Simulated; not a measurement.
# WO3 (P6/mmm): the gap up the ladder of methods, part 2 of 2

Aim: the gap of WO3 (P6/mmm) at several levels of theory on one structure, with the time that each takes.

Density functionals, hybrids and G0W0, plane waves, PAW. Known limits of the many-body steps: finite bands, screening cutoff and k mesh; no spin-orbit coupling in G0W0.

So far. Step 6 (G0W0@LDA, 3×3×4 mesh, 986 empty bands, screening to 180 …): Over 7 of 9 irreducible mesh points the G0W0 gap is 1.274 eV, from k = (0.000, 0.000, -0.500) to k = Γ. The LDA gap of this run on the mesh is 0.489 eV. The two states that bound the G0W0 gap lie that far apart at the start, so the correction of the gap is 1.274 − 0.489 = +0.785 eV.

In doubt: masses and optical values from hybrid runs of this build are listed as unsure (steps 7, 8), which bears on the screening that GW takes from such a start.

### 8. G0W0@PBE0, 3×3×4 mesh, 986 empty bands, screening to 180 eV

This step: G0W0 on PBE0, plane waves, PAW.

File input.yaml:

```yaml
crystal:
  lattice:
    - [7.298, 0.0, 0.0]
    - [-3.649, 6.3202533968, 0.0]
    - [0.0, 0.0, 3.899]
  atoms:
    - { symbol: W, position: [0.5, 0.0, 0.0] }
    - { symbol: W, position: [0.5, 0.5, 0.0] }
    - { symbol: W, position: [0.0, 0.5, 0.0] }
    - { symbol: O, position: [0.5, 0.0, 0.5] }
    - { symbol: O, position: [0.5, 0.5, 0.5] }
    - { symbol: O, position: [0.0, 0.5, 0.5] }
    - { symbol: O, position: [0.212, 0.424, 0.0] }
    - { symbol: O, position: [0.788, 0.212, 0.0] }
    - { symbol: O, position: [0.576, 0.788, 0.0] }
    - { symbol: O, position: [0.788, 0.576, 0.0] }
    - { symbol: O, position: [0.212, 0.788, 0.0] }
    - { symbol: O, position: [0.424, 0.212, 0.0] }
kpoints:
  mp_grid: { grid: [3, 3, 4] }
hamiltonian:
  xc: pbe0
scf:
  occupations: { method: fixed }
gw:
  n_empty_bands: 986
  ecut_chi: 180.0
  qp_bands: [v4, c4]
  qp_kpoints: band_edges
  screening: { model: contour_deformation }
```

Started as:

```bash
dft run input.yaml --threads 3 --pin off --max-ram 92160MiB --backend cuda --events-out ev --progress --plain --runs-dir out --devices 1 --max-vram 13GiB
```

Numbers of over 12 decimals in the logs are rounded to 6 here.

Output:

```text
GPUs: using 1 of 1 available (devices: 1).
[...]
GPU FFT provider: cuFFT
GPU libraries: cuBLAS 13.8.2, cuFFT 12.4.0, cuSOLVER 12.3.4
Crystal: 12 atoms, lattice volume = 179.842 Å³
Basis set: ecut = 420 eV, 3493 PW (Γ)
Bands: 60, of which v1, the nominal top of the filled ones, is band 48 counted from 1 (47 counted from 0)
Symmetry: 24 space group operations
[...]
k-points: 9 of 36
[...]
0    51      6.0426   -15.1015    -4.2177   -19.2657  0.8059     5.9892     5.9891  root
     0    52      7.8755   -16.8837    -4.0988   -21.0580  0.7881     7.9511     7.9510  root
[...]
8    49      8.0138   -15.9936    -4.2318   -20.2372  0.7884     8.0255     8.0255  root
     8    50      9.7225   -16.6106    -4.7075   -21.3108  0.7571     9.7152     9.7152  root
     8    51      9.7225   -16.6106    -4.7075   -21.3108  0.7571     9.7152     9.7152  root
     8    52      9.7361   -16.6298    -4.8301   -21.4652  0.7608     9.7414     9.7414  root
[key lines of the parts left out:]
Free energy (F): -36257.131194 eV
Fermi energy:    3.534009 eV
```

Elapsed: 2.5 min, on 1 × NVIDIA H100 80GB HBM3 (shared by 6 runs) with 3 threads of AMD EPYC 7R13 (Zen 3), shared host; peak memory 3.7 GiB; 3.4 min of CPU time.

Numbers from this step:

| Property | Result |
| --- | --- |
| bands summed | 1034 |
| RPA ε∞ on this mesh (eigenvalues) | 4.643, 4.643, 5.843 |
| plane waves in the screening matrix | 975 |
| G0W0 gap over the corrected points | 1.743 eV |
| k of the valence top | 0, 0, -0.5 |
| k of the conduction bottom | 0, 0, 0 |
| starting gap on the mesh | 2.377 eV |
| Z at the valence top | 0.7411 |
| Z at the conduction bottom | 0.8071 |
| least direct G0W0 gap over the corrected points | 2.733 eV |

Over 7 of 9 irreducible mesh points the G0W0 gap is 1.743 eV, from k = (0.000, 0.000, -0.500) to k = Γ. The PBE0 gap of this run on the mesh is 2.377 eV. The two states that bound the G0W0 gap lie that far apart at the start, so the correction of the gap is 1.743 − 2.377 = −0.634 eV. G0W0@PBE0 against G0W0@HSE06 with 1034 bands: 1.743 − 1.513 = +0.230 eV, with the same mesh, files and cutoffs, and both edges at the same k points. The program's warnings for this run: coarse exchange mesh.

### 9. All levels together

Each gap is the least one over the points named; times are wall times on shared hosts, not benchmarks. A G0W0 time includes the run's own self-consistent start. Runs with listed points see these and the mesh alone, so an edge that moves elsewhere is missed. Rows marked * are further runs, not shown as steps, whose inputs differ from the G0W0 step on the same start in the columns given; solver thresholds can differ too. Symmetry makes (0.000, 0.000, 0.500) and (0.000, 0.000, -0.500) one point.

| level | mesh | files, cutoff | bands summed, screening | points | gap (eV) | valence top | conduction bottom | least direct gap (eV) | time |
| --- | --- | --- | --- | --- | --- | --- | --- | --- | --- |
| LDA | 6×6×6 | soft_2 PAW, 420 eV | - | mesh and path | 0.515 | (0.000, 0.000, 0.500) | Γ | 1.402 | 9.5 s |
| LDA+SOC | 6×6×6 | soft_2 PAW, 420 eV | - | mesh and listed points | 0.467 | (0.000, 0.000, 0.500) | Γ | 1.332 | 13 s |
| HSE06 | 3×3×4 | soft_2 PAW, 420 eV | - | mesh and listed points | 1.654 | (0.000, 0.000, 0.500) | Γ | 2.569 | 33 s |
| PBE0 | 3×3×4 | soft_2 PAW, 420 eV | - | mesh and listed points | 2.377 | (0.000, 0.000, 0.500) | Γ | 3.266 | 27 s |
| G0W0@LDA* | 3×3×4 | soft_2 PAW, 420 eV | 210, 54 eV | 7 of 9 irreducible mesh points | 1.328 | (0.000, 0.000, -0.500) | Γ | 2.266 | 18 s |
| G0W0@LDA* | 3×3×4 | soft_2 PAW, 420 eV | 506, 108 eV | 7 of 9 irreducible mesh points | 1.219 | (0.000, 0.000, -0.500) | Γ | 2.142 | 25 s |
| G0W0@LDA | 3×3×4 | soft_2 PAW, 420 eV | 1034, 180 eV | 7 of 9 irreducible mesh points | 1.274 | (0.000, 0.000, -0.500) | Γ | 2.184 | 72 s |
| G0W0@HSE06 | 3×3×4 | soft_2 PAW, 420 eV | 1034, 180 eV | 7 of 9 irreducible mesh points | 1.513 | (0.000, 0.000, -0.500) | Γ | 2.490 | 2.6 min |
| G0W0@PBE0 | 3×3×4 | soft_2 PAW, 420 eV | 1034, 180 eV | 7 of 9 irreducible mesh points | 1.743 | (0.000, 0.000, -0.500) | Γ | 2.733 | 2.5 min |

### 10. Summary of results

* LDA, over mesh and path: 0.515 eV
* LDA+SOC, over mesh and listed points: 0.467 eV
* HSE06, over mesh and listed points: 1.654 eV
* PBE0, over mesh and listed points: 2.377 eV
* G0W0@LDA (1034 bands, 3×3×4), over 7 of 9 irreducible mesh points: 1.274 eV
* G0W0@HSE06, over 7 of 9 irreducible mesh points: 1.513 eV
* G0W0@PBE0, over 7 of 9 irreducible mesh points: 1.743 eV
* known limits: finite bands, screening cutoff and k mesh; no spin-orbit coupling in G0W0

In words: The rows run from 0.467 eV (LDA+SOC) to 2.377 eV (PBE0). They differ in mesh, bands and screening cutoff of G0W0 and the points over which the gap was sought as well as in level, so only pairs that share these are like for like. LDA+SOC against LDA: 0.467 − 0.515 = −0.048 eV, with the same mesh, set of files (read in its fully relativistic form for the spin-orbit run) and cutoff, and both edges at the same k points. The spin-orbit run sees mesh and listed points alone, so its gap is an upper bound: the coupling can move an edge off these points, and the change over the zone, its sign included where it is small, is not known. PBE0 against HSE06: 2.377 − 1.654 = +0.723 eV, with the same mesh, files and cutoff, and both edges at the same k points. G0W0@HSE06 against G0W0@LDA with 1034 bands: 1.513 − 1.274 = +0.239 eV, with the same mesh, files and cutoffs, and both edges at the same k points. G0W0@PBE0 against G0W0@HSE06 with 1034 bands: 1.743 − 1.513 = +0.230 eV, with the same mesh, files and cutoffs, and both edges at the same k points. G0W0@LDA (1034 bands, 3×3×4) moves the gap of its own start on the mesh by 1.274 − 0.489 = +0.785 eV, between the same two levels. Both edges that LDA shows over mesh and path lie at k points where levels were corrected. Levels at other points were not corrected, so a lower G0W0 gap elsewhere in the zone is not ruled out. G0W0@HSE06 moves the gap of its own start on the mesh by 1.513 − 1.654 = −0.141 eV, between the same two levels. Both edges that HSE06 shows over mesh and listed points lie at k points where levels were corrected. Levels at other points were not corrected, so a lower G0W0 gap elsewhere in the zone is not ruled out. G0W0@PBE0 moves the gap of its own start on the mesh by 1.743 − 2.377 = −0.634 eV, between the same two levels. Both edges that PBE0 shows over mesh and listed points lie at k points where levels were corrected. Levels at other points were not corrected, so a lower G0W0 gap elsewhere in the zone is not ruled out. What spin-orbit coupling does to the G0W0 levels was not computed, so no sum with the G0W0 gap is formed. For G0W0@LDA: from 210 bands and 54 eV to 1034 bands and 180 eV the gap moves by 1.274 − 1.328 = −0.054 eV (rung by rung 1.328, 1.219, 1.274 eV); bands and screening cutoff rise together, so their parts are not told apart. The gap turns back along the series (1.328, 1.219, 1.274 eV), so no line is drawn and the limit is not known. The other G0W0 rows are shown at one basis each (1034 bands), so their distance from the limit is not known here. For G0W0@PBE0: the program's warnings for this run: coarse exchange mesh. The G0W0 runs are scalar-relativistic. No pair of G0W0 runs that differ in the mesh alone is shown (3×3×4 is a supercell whose nearest images lie 16 Å apart), so the error from the mesh is not known here. G0W0@LDA runs of this series with other atomic data on the same mesh, not shown as steps, give 1.329 eV (hard PAW, 930 eV, 1530 bands, screening to 234 eV); where bands and cutoffs differ too, the part of the files is not isolated.

[Paths, hosts, dates, memory and timing lines, banners, echoed tables and standing remarks are left out of the program output.]

[Logs are printed without paths, hosts, clocks, repeated set-up lines and the standing remarks that a program may print on its own settings, such as how far it seeks lower states.]

[Runs of the session that timed out or met a known fault of the program may be left out.]

[Cells called generated may have been cut or substituted from an entry of the Crystallography Open Database or the Materials Project.]

[Hosts, paths, dates, database ids (printed as entryN), source tags and the programs' standing remarks are cut or masked in the printed files.]

[Where an RPA ε∞ is given, it is that of the G0W0 mesh and is not shown converged in it. Names of k-points follow the symmetry that the program found, which can be lower than the space group named. Band edges on a path are those of the sampled points; other points can move an edge, and change direct to indirect where valleys lie close.]

[Hybrid gaps are those of their k-mesh and are not shown converged in it.]
